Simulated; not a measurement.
## Li2Se (Fm-3m): vibrational entropy S against temperature, fitted and tested on a withheld row

System: Li2Se (Fm-3m), 2 Li and 1 Se in the cell. Cell as run: a = 4.136, b = 4.136, c = 4.136 Å, angles 60.0, 60.0, 60.0°, 3 atoms. From the study “Li2Se (Fm-3m): from the cell to its phonons”.

Method: DFT LDA, scalar-relativistic, plane waves, PAW. Settings shared by all rows: cutoff 420 eV, 8×8×8 k-mesh, 4×4×4 q-mesh, fixed occupations. The program's warnings: phonon interpolation lacks quadrupole term. Without the field, the optical modes at Γ span 302 to 364 cm⁻¹. With the macroscopic field of the longitudinal modes the top of the zone-centre spectrum lies at 393 cm⁻¹, against 364 cm⁻¹ without it. These are harmonic frequencies at zero temperature: anharmonic shifts, linewidths and thermal expansion are left out.

Harmonic thermodynamic functions per atom, from the density of states. Interpolated from a 4×4×4 q mesh.

The table, with one value held back:

| temperature (K) | vibrational entropy S (J/mol-atom/K) |
| --- | --- |
| 0 | 0.00 |
| 50 | 1.81 |
| 100 | 6.43 |
| 200 | 16.29 |
| 300 | 24.40 |
| 400 | 30.79 |
| 500 | 35.98 |
| 600 | 40.32 |
| 700 | ? |
| 800 | 47.29 |
| 900 | 50.17 |
| 1000 | 52.76 |

Q: Fit the rows given and predict the vibrational entropy S at temperature = 700 K.

**Law.** At high temperature the harmonic entropy is S = 3R [ln(T/θ₀) + 1] + b/T², with kθ₀ the geometric mean of ħω, so S − 3R ln T is a straight line in 1/T² (3R = 24.943 J/(mol K), T in K). Only rows from 300 K up are used. In symbols, S − 3R ln T = c0 + c1 (10⁴/T²), with vibrational entropy S in J/mol-atom/K.

**Fit.** Least squares on 7 rows: the means are 0.0399084 for 10⁴/T² and -119.043 for S − 3R ln T; the sums about the means are Sxx = 0.00797109 and Sxy = 0.132003. So c1 = Sxy/Sxx = 16.5602 and c0 = -119.043 − c1 × 0.0399084 = -119.704.

| temperature (K) | 10⁴/T² | S − 3R ln T | computed | fit | computed − fit |
| --- | --- | --- | --- | --- | --- |
| 300 | 0.11111 | -117.8717 | 24.40 | 24.408 | -0.008 |
| 400 | 0.0625 | -118.6575 | 30.79 | 30.779 | 0.011 |
| 500 | 0.04 | -119.0335 | 35.98 | 35.972 | 0.008 |
| 600 | 0.027778 | -119.2412 | 40.32 | 40.317 | 0.003 |
| 800 | 0.015625 | -119.4469 | 47.29 | 47.292 | -0.002 |
| 900 | 0.012346 | -119.5049 | 50.17 | 50.175 | -0.005 |
| 1000 | 0.01 | -119.5429 | 52.76 | 52.765 | -0.005 |

The intercept is 3R (1 − ln θ₀), so θ₀ = exp(1 − c0/3R) = 330 K, or 229 cm⁻¹.

**Prediction.** At temperature = 700 K, 10⁴/T² = 0.020408, the fit gives S − 3R ln T = -119.3660, so the law predicts 44.040 J/mol-atom/K. The computed value is 44.04 J/mol-atom/K, within one unit of its last digit of the prediction. The row lies between fitted rows, so this is an interpolation.

Measured cost: 78 s on 4 threads of Arm Neoverse V2, shared host (DFPT phonons, LDA, Li2Se, 3 atoms, k-mesh 8×8×8, cutoff 420 eV, q-mesh 4×4×4).

[Hosts, paths, dates, database ids (printed as entryN), source tags and the programs' standing remarks are cut or masked in the printed files.]
